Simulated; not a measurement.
Entries from a set of simulations; values are calculated unless marked as measured.

```cif
data_limg
_symmetry_space_group_name_H-M 'P-6m2'
_symmetry_Int_Tables_number 187
_cell_length_a 3.1054
_cell_length_b 3.1054
_cell_length_c 5.0328
_cell_angle_alpha 90.000
_cell_angle_beta 90.000
_cell_angle_gamma 120.000
_cell_volume 42.03
loop_
_atom_site_label
_atom_site_type_symbol
_atom_site_symmetry_multiplicity
_atom_site_Wyckoff_symbol
_atom_site_fract_x
_atom_site_fract_y
_atom_site_fract_z
_atom_site_occupancy
Li1 Li 1 a 0.00000 0.00000 0.00000 1
Mg1 Mg 1 f 0.66667 0.33333 0.50000 1
_calc_subject 'LiMg (P-6m2): relaxing the cell for a phonon run'
_calc_method 'DFT PBEsol, scalar-relativistic, plane waves, PAW'
_calc_program 'unnamed code'
_calc_settings_of_one_run 'cutoff 420 eV, 15×15×8 k-mesh, Methfessel-Paxton occupations, smearing width 0.15 eV'
_calc_cost '3 runs, 14 s in all on 4 threads of Arm Neoverse V1, shared host (the runs of this entry)'
_calc_notes 'The runs are without spin polarisation, although the cell has an odd electron count.'
_calc_space_group_after_relaxation_within_0p01_a 'P-6m2'
_calc_lattice_constant_a '3.105 Å'
_calc_lattice_constant_b '3.105 Å'
_calc_lattice_constant_c '5.033 Å'
_calc_volume_per_atom '21.0 Å³'
```

[Logs are printed without paths, hosts, clocks, repeated set-up lines and the standing remarks that a program may print on its own settings, such as how far it seeks lower states.]

[Hosts, paths, dates, database ids (printed as entryN), source tags and the programs' standing remarks are cut or masked in the printed files.]
